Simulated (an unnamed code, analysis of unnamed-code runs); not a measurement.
# Na2WO4 (Fd-3m): Ir_W, q = −2, part 2 of 2

Aim: the structure, spin and electronic states of Ir_W in Na2WO4 (Fd-3m) with charge −2. The model is a cell of 56 host atoms with 1 W taken out and 1 Ir put in.

unnamed code; plane-wave PAW DFT, PBEsol; relaxation and single points of a defect supercell at fixed charge in a uniform background.

So far: The starting structure; Geometry, PBEsol.

### 3. Single point on the relaxed structure

Level of this step: plane-wave PAW DFT, PBEsol; single point of a charged defect supercell on the structure relaxed with PBEsol; PAW set soft_1 (unnamed code).

This run also reports how far each state near the gap is spread, and the spin density at the nuclei.

Contents of qm2_M1.point/input.yaml:

```yaml
crystal:
  checkpoint: "../qm2_M1.relax_smeared.run"
  host: checkpoint
total_charge: -2
basis:
  ecutwfc: 420
  xc_grid: 2
hamiltonian:
  xc: pbesol
  pseudopotentials: { kind: paw, paw: { folder: soft_1 }, xc_functional: pbe }
kpoints:
  mp_grid: { grid: [1, 1, 1] }
magnetization:
  spin_polarized: true
  initial_magnetization: 1
  spin_locking: { lock_magnetization: hard }
scf:
  occupations: { method: fermi_dirac, width: 0.01 }
  max_iter: 100
output:
  forces: true
  eigenvalues: true
  charged_corrections:
    epsilon: 2.86
    static_epsilon: 6.1
    defect_position: [0.5, 0.5, 0.5]
  eigenstates: { localisation: true }
  populations: true
  efg: {}
  band_densities: [{ bands: [v1, v1] }, { bands: [c1, c1] }]
  write_density: true
  write_potential: true
  volumetric_format: npy
  elf: true
checkpoint:
  read: "../qm2_M1.relax_smeared.run"
  write: "../qm2_M1.point.run"
  compress: false
  write_wavefunctions: false
  write_every: 100000
```

Command:

```
$ dft run input.yaml --threads 4 --pin off --max-ram 11304MiB --backend cpu --events-out ev --progress --plain --runs-dir out
```

Numbers of over 12 decimals in the logs are rounded to 6 here.

What it wrote:

```text
[...]
crystal.checkpoint: the structure is that of <dir>, a `relax` run, at its step 17: its result, under pbesol at a charge of -2 e; 56 atoms read, 0 with a starting moment; crystal.structure_sha256 for this input is
W, Ir: output.efg is read without spin–orbit coupling, which moves field gradients at and beside such atoms by some per cent and up to a factor of two; PAW files take it under magnetization.noncollinear and magnetization.spin_orbit
[...]
Crystal: 56 atoms, lattice volume = 755.765 Å³
Basis set: ecut = 420 eV, 14771 PW (Γ), exchange–correlation on 128×128×128 points (8 copies of the dense FFT grid, shifted against one another)
Bands: 283, of which v1, the nominal top of the filled ones, is band 227 counted from 1 (226 counted from 0)
Symmetry: 1 space group operations
[...]
k-points: 1
[...]
Starting moments: Σ|m| = 1 μB on 56 of 56 sites; this step starts from the density that it was given
[...]
SCF iter   1: F=—  HF=-125179.870777 eV  |F-HF|=—  |Δ(HF+E_count)|=         —  Δρ=6.08e-7 (↑5.19e-7 ↓6.08e-7)  dr2=1.18e-8  dr2_m=1.29e-10  M=1.000 μB ∫|m|=1.074 μB  β_m=0.30  ethr=8.27e-12  ⟨swp⟩=3.0  Hψ=1368  notcnv=0
[...]
spin=Collinear: Resta preconditioning applied to the charge; magnetization (m = ρ↑ − ρ↓) channel mixes plain (no charge-response kernel on spin).
SCF iter   2: F=-125179.870777 eV  HF=-125179.870777 eV  |F-HF|=5.53e-10  |Δ(HF+E_count)|=  8.00e-10  Δρ=3.13e-7 (↑3.13e-7 ↓3.09e-7)  dr2=2.53e-9  dr2_m=3.82e-11  M=1.000 μB ∫|m|=1.074 μB  ethr=2.61e-12  ⟨swp⟩=6.0  Hψ=2337  notcnv=0
SCF 1 converged in 2 iterations: F = -125179.870777 eV  dr2 = 2.53e-9
[...]
SCF converged after 2 iterations
Magnetization: 1.0000 μB (227.0000 up, 226.0000 down)
Absolute magnetization: 1.0769 μB (∫|ρ↑−ρ↓|, with the PAW one-centre terms)
[...]
Per-site moments (μB) at R_I (Å): [(0.00306412, 0.921048), (0.000588856, 0.973288), (-5.210685356486378e-5, 0.938343), [... 53 left out ...]
Free energy (F): -125179.870777 eV
[...]
Internal energy: -125179.870777 eV  (E = F + TS)
E sigma→0 (E₀):  -125179.870777 eV
Fermi energy:    8.492743 (↑ 8.698092, ↓ 8.492389) eV
[...]
--- Forces (eV/Å), atoms counted from 1 ---
  atom   1  Na    -0.00072403    -0.00036970    -0.00068629
  atom   2  Na    -0.00052163     0.00164479     0.00157384
  atom   3  Na    -0.00023205    -0.00001606    -0.00176931
  [... 1 atom left out ...]
  atom   5  Na    -0.00015982     0.00037467     0.00013239
  [... 3 atoms left out ...]
  atom   9  Na    -0.00049148     0.00019398    -0.00031441
  [... 1 atom left out ...]
  atom  11  Na    -0.00130241     0.00096930    -0.00074009
  [... 12 atoms left out ...]
  atom  24  Ir    -0.00261824    -0.00035172    -0.00084215
  [... 17 atoms left out ...]
  atom  42  O      0.00254280     0.00206573     0.00159359
  [... 4 atoms left out ...]
  atom  47  O      0.00158218     0.00211169     0.00045932
  [... 4 atoms left out ...]
  atom  52  O      0.00103247     0.00067173     0.00247034
  atom  53  O      0.00150557     0.00073704     0.00221976
  [... 3 atoms left out ...]
  max |Σ_I F_I| component: 3.71e-5 eV/Å
--- PAW observables at the nuclei: V_zz in 10²¹ V/m², potentials from the cell's mean, atoms counted from 1 ---
  atom   1  Na V_zz =    +1.404262   η = 0.9825   by run symmetry: allowed
            electrostatic potential = -979.975930 V   contact ρ = 5895.502222 e/Å³   contact ρ_s (e/Å³): all electrons +0.167213, valence +0.163933
  [... 2 lines on atoms farther from the defect left out ...]
  atom   3  Na V_zz =    +1.041796   η = 0.7819   by run symmetry: allowed
[...]
atom   5  Na V_zz =    +1.404899   η = 0.9828   by run symmetry: allowed
[...]
atom   9  Na V_zz =    +1.407345   η = 0.9846   by run symmetry: allowed
[...]
atom  11  Na V_zz =    +1.041820   η = 0.7814   by run symmetry: allowed
[...]
atom  24  Ir V_zz =   -65.882262   η = 0.0005   by run symmetry: allowed
[...]
atom  42  O  V_zz =   -12.407329   η = 0.7278   by run symmetry: allowed
[...]
atom  47  O  V_zz =   -12.404593   η = 0.7276   by run symmetry: allowed
[...]
atom  52  O  V_zz =   -12.411836   η = 0.7275   by run symmetry: allowed
[...]
atom  53  O  V_zz =   +13.210240   η = 0.0006   by run symmetry: allowed
[...]
--- Charged-cell corrections in eV (Makov–Payne, q = -2.000 e, ε = 2.860 of the electrons, 6.100 with the ions) ---
[...]
E_corr1          = +3.136594  (monopole, q²α_M/2εL)
  F Makov-Payne    = n/a  (the rows are of the electrons' constant alone; dft place-levels tells what screens the charge)
[...]
--- Band table (eV) ---
[...]
--- Löwdin populations: 56 sites ---
  site symbol       q [e]    m [muB]
     0     Na      8.2951     0.0079
     1     Na      8.2765     0.0017
     2     Na      8.2869     0.0019
  [... 1 atom left out ...]
     4     Na      8.2951     0.0080
  [... 3 atoms left out ...]
     8     Na      8.2951     0.0080
  [... 1 atom left out ...]
    10     Na      8.2869     0.0019
  [... 12 atoms left out ...]
    23     Ir     15.6844     0.3394
  [... 17 atoms left out ...]
    41      O      6.8840     0.0199
  [... 4 atoms left out ...]
    46      O      6.8840     0.0200
  [... 4 atoms left out ...]
    51      O      6.8840     0.0198
    52      O      7.0420     0.2945
  [... 3 atoms left out ...]
  spilling = 0.005021 (of n_electrons = 453.000000)
--- Band densities, each state counted as filled ---
  window                                       electrons  max residual (eV)  cut levels
  bands: [v1, v1]                    1.000000 + 1.000000             1.2e-5           0
  bands: [c1, c1]                    1.000000 + 1.000000             6.9e-6           1
```

Run time: 19 s. Hardware: 4 threads of Arm Neoverse V1, shared host; peak memory 1.4 GiB; 67 s of CPU time.

States next to the filling edge at the first k-point, on the run's own zero (eigenstates.tsv). The participation number counts the atoms that a state is spread over, of 56; bands count from 0.

```tsv
spin	band	energy (eV)	occupation	participation	largest share on	share
down	220	4.841	1.00	3.8	O42	0.30
down	221	4.871	1.00	6.0	O42	0.23
down	222	6.549	1.00	2.1	O53	0.67
down	223	6.549	1.00	2.1	O53	0.67
down	224	8.159	1.00	3.3	Ir24	0.50
down	225	8.159	1.00	3.3	Ir24	0.50
down	226	8.819	0.00	9.4	Ir24	0.25
down	227	9.295	0.00	11.8	W22	0.21
down	228	9.295	0.00	11.7	W21	0.22
down	229	9.297	0.00	23.5	W22	0.08
down	230	9.315	0.00	11.3	Ir24	0.22
up	221	4.829	1.00	3.8	O42	0.29
up	222	6.389	1.00	2.0	O53	0.69
up	223	6.390	1.00	2.0	O53	0.69
up	224	8.026	1.00	3.3	Ir24	0.50
up	225	8.026	1.00	3.3	Ir24	0.50
up	226	8.140	1.00	5.7	Ir24	0.34
up	227	9.262	0.00	36.9	W17	0.05
up	228	9.273	0.00	10.6	Ir24	0.24
up	229	9.274	0.00	10.7	Ir24	0.24
up	230	9.292	0.00	15.3	W23	0.16
up	231	9.292	0.00	15.3	W21	0.20
```

Under PBEsol at the zone centre alone, the highest filled state is spin down, spread over 3 of 56 atoms, and the lowest empty one, 0.66 eV above it, is spin down, spread over 9 of 56 atoms.

Löwdin populations of the atoms near the centre, and their excess over far atoms of the same element, which can also hold differences between inequivalent host sites (the log counts sites from 0):

```tsv
atom	distance from the centre (Å)	electrons	excess
Ir24	0.41	15.684	-
O53	1.72	7.042	0.303
O47	1.93	6.884	0.145
O42	1.93	6.884	0.145
O52	1.94	6.884	0.145
Na5	3.55	8.295	0.017
Na1	3.55	8.295	0.017
Na9	3.56	8.295	0.017
```

The largest moments in the atoms' spheres: O53 0.22, Ir24 0.16, O40 0.02, O47 0.02, O42 0.02, O52 0.02 μB.

Contact couplings A = (2/3) μ0 ge μB gN μN ρs / (2S h), for each element's most abundant magnetic isotope:

```tsv
atom	isotope	distance from the centre (Å)	contact spin density (e/Å³)	A (MHz)
Ir24	193Ir	0.41	13.4	173.7
O53	17O	1.72	1.11	-100.0
W20	183W	3.77	2.49	69.7
Na9	23Na	3.56	0.168	29.4
Na5	23Na	3.55	0.167	29.4
Na1	23Na	3.55	0.167	29.3
O40	17O	5.58	0.319	-28.7
O36	17O	3.78	0.127	-11.4
O32	17O	3.78	0.127	-11.4
O28	17O	3.78	0.127	-11.4
```

Spin density in the ac plane at fractional y = 0.500, through the centre, with atoms of W and Ir within 0.45 Å of it.

Ten even steps from '0' (0.00 e/Å³) to '9' (0.24 e/Å³), each cell a mean:
```
00000000000000000000000000
00000000000000000000000000
00000000000000000000000000
00000000000000000000000000
00000000000000000000000000
00000000000000000000000000
00000000000000000000000000
00000000000000000000000000
00000000000000000000000000
00000000000012000000000000
00000000000002210000000000
00000000000189320000000000
00000000000068110000000000
00000000000001000000000000
00000000000000000000000000
00000000000000000000000000
00000000000000000000000000
00000000000000000000000000
00000000000000000000000000
00000000000000000000000000
00000000000000000000000000
00000000000000000000000000
00000000000000000000000000
00000000000000000000000000
```
Columns run along a (9.1 Å), rows up along c (9.1 Å). Atoms in or near the plane, at fractional coordinates: W at (0.00, 0.00), Ir at (0.53, 0.53).

ELF in the ac plane at fractional y = 0.500, through the centre, with atoms of W and Ir within 0.45 Å of it. It is the smooth field of the valence electrons, not physical close to the nuclei.

Ten even steps from '0' (0.00) to '9' (0.66), each cell a mean:
```
69622100000000000000012388
96345200000000000000035448
23576200000000000100047742
13675100000000000000026752
11221000000000000000002221
00000000000000000000000000
00000000011111111000000000
00000001355312322110001000
00000001566324543210000000
00000001444347864310000000
00000000113688886320000000
00000000013787885320000000
00000000122468952210000000
00000001454346633320000000
00000002687422236620000000
00000001587510146520000000
00000000244310124310000000
00000000001000000000000000
00110000000000000000000110
13553100000000000000014531
23787200000000000000037752
54477300000000000000047534
99434100000000000000023379
29721000000000000000011396
```
Columns run along a (9.1 Å), rows up along c (9.1 Å). Atoms in or near the plane, at fractional coordinates: W at (0.00, 0.00), Ir at (0.53, 0.53).

Electrostatic potential energy in the ac plane at fractional y = 0.500, through the centre, with atoms of W and Ir within 0.45 Å of it. With pseudopotentials it is smooth inside the atoms' cores, unlike the true potential.

Ten even steps from '0' (-39 eV) to '9' (13 eV), each cell a mean:
```
00278999999999999999998510
02589999999999999999998741
67889999998999999999999876
88999999999999999999999998
99999999999999999999999999
99999999999999999999999999
99999999999999999999999999
99999999999999999999999999
99999999999876689999999999
99889999999720137999999999
99999999998500005899999999
99999999998400004899999999
99999999999720016899999999
99988999999875578999999999
99988999999999999999999899
99999999999999999999999999
99999999999999999999999999
99999999999999999999999999
99999999999999999999999999
99999999998999999999999999
78899999998899989999999888
35789999998999988999999864
00479999999999999999998620
00268999999999999999998500
```
Columns run along a (9.1 Å; values clipped at the 3rd and 97th percentile), rows up along c (9.1 Å). Atoms in or near the plane, at fractional coordinates: W at (0.00, 0.00), Ir at (0.53, 0.53).

From the caveats of place-levels on the PBEsol run of this state at the zone centre alone, each cut to its opening words:

- charge −2 (1 μB): it parts from the run that its charge is read beside by 2 carriers, of which the mean alone is read, by its potential at epsilon 2.86, taken for that of held [...]
- charge −2 (1 μB): its only k-point is the zone centre, where a defect's energies can be off by tenths of an eV or more
- charge −2 (1 μB): its alignment with the host at atomic sites is doubtful: the mean over the far sites moves by -0.1563 eV from their farther parts to their nearer, more than [...]
- charge −2 (1 μB): its displacements don't fall off away from the defect: farther atoms stand 0.075 Å off the host's places
- charge −2 (1 μB): flagged: stability check not made

### 4. Results

```json
{
 "charge": "−2",
 "total moment": "1.00 μB, locked in the input",
 "energy gained in the first finished relaxation of this state as set up": "3.01 eV, from the randomly displaced start",
 "largest displacement from the ideal sites": "0.41 Å",
 "neighbours of Ir24": "O 1.85, O 1.85, O 1.85, O 2.13, W 3.37, O 3.42, O 3.42, O 3.42 Å",
 "move of Ir24 off its site": "0.41 Å",
 "highest filled state at the first k-point": "spin down, spread over 3 of 56 atoms",
 "lowest empty state at the first k-point": "0.66 eV above it, spin down, spread over 9 of 56 atoms",
 "largest contact hyperfine coupling": "174 MHz (193Ir, Ir24)"
}
```

In words: At charge −2 the cell relaxes by 3.01 eV from its start (a figure that depends in part on that start) in its first finished relaxation; after the last one (PBEsol) atoms stand up to 0.41 Å from the ideal sites; at the first k-point the highest filled state is spread over 3 of 56 atoms and the lowest empty one lies 0.66 eV above it. place-levels (PBEsol) holds charge −2 at 1 μB, and puts (−1/−2) at 5.27 eV above the valence top, with a gap of 4.98 eV. The energy fell by 3.011 eV from the randomly displaced start; against the sites as typed, Ir24 ends farthest off, by 0.41 Å, once the mean shift is taken out. Against a neutral run at the same places, place-levels reads the difference in charge as narrow (1.28 Å where it is widest against the cell, wide from 1.58 Å); the carrier so read can be that of either run. What this leaves open: sampling at the zone centre alone can move energies of charged and open-shell states by tenths of an eV or more in cells of this size; PBEsol makes the gap too small and tends to spread out bound carriers; spin–orbit coupling, which can matter with heavy atoms, is left out.

[Logs are printed without paths, hosts, clocks, repeated set-up lines and the standing remarks that a program may print on its own settings, such as how far it seeks lower states.]

[Hosts, paths, dates, database ids (printed as entryN), source tags and the programs' standing remarks are cut or masked in the printed files.]

[A defect's name tells the site on which it was built; relaxed atoms can leave that site.]

[For some hosts the program warned that the k-mesh of the response run may be too coarse for force constants and the static dielectric constant; such warnings are not shown here.]
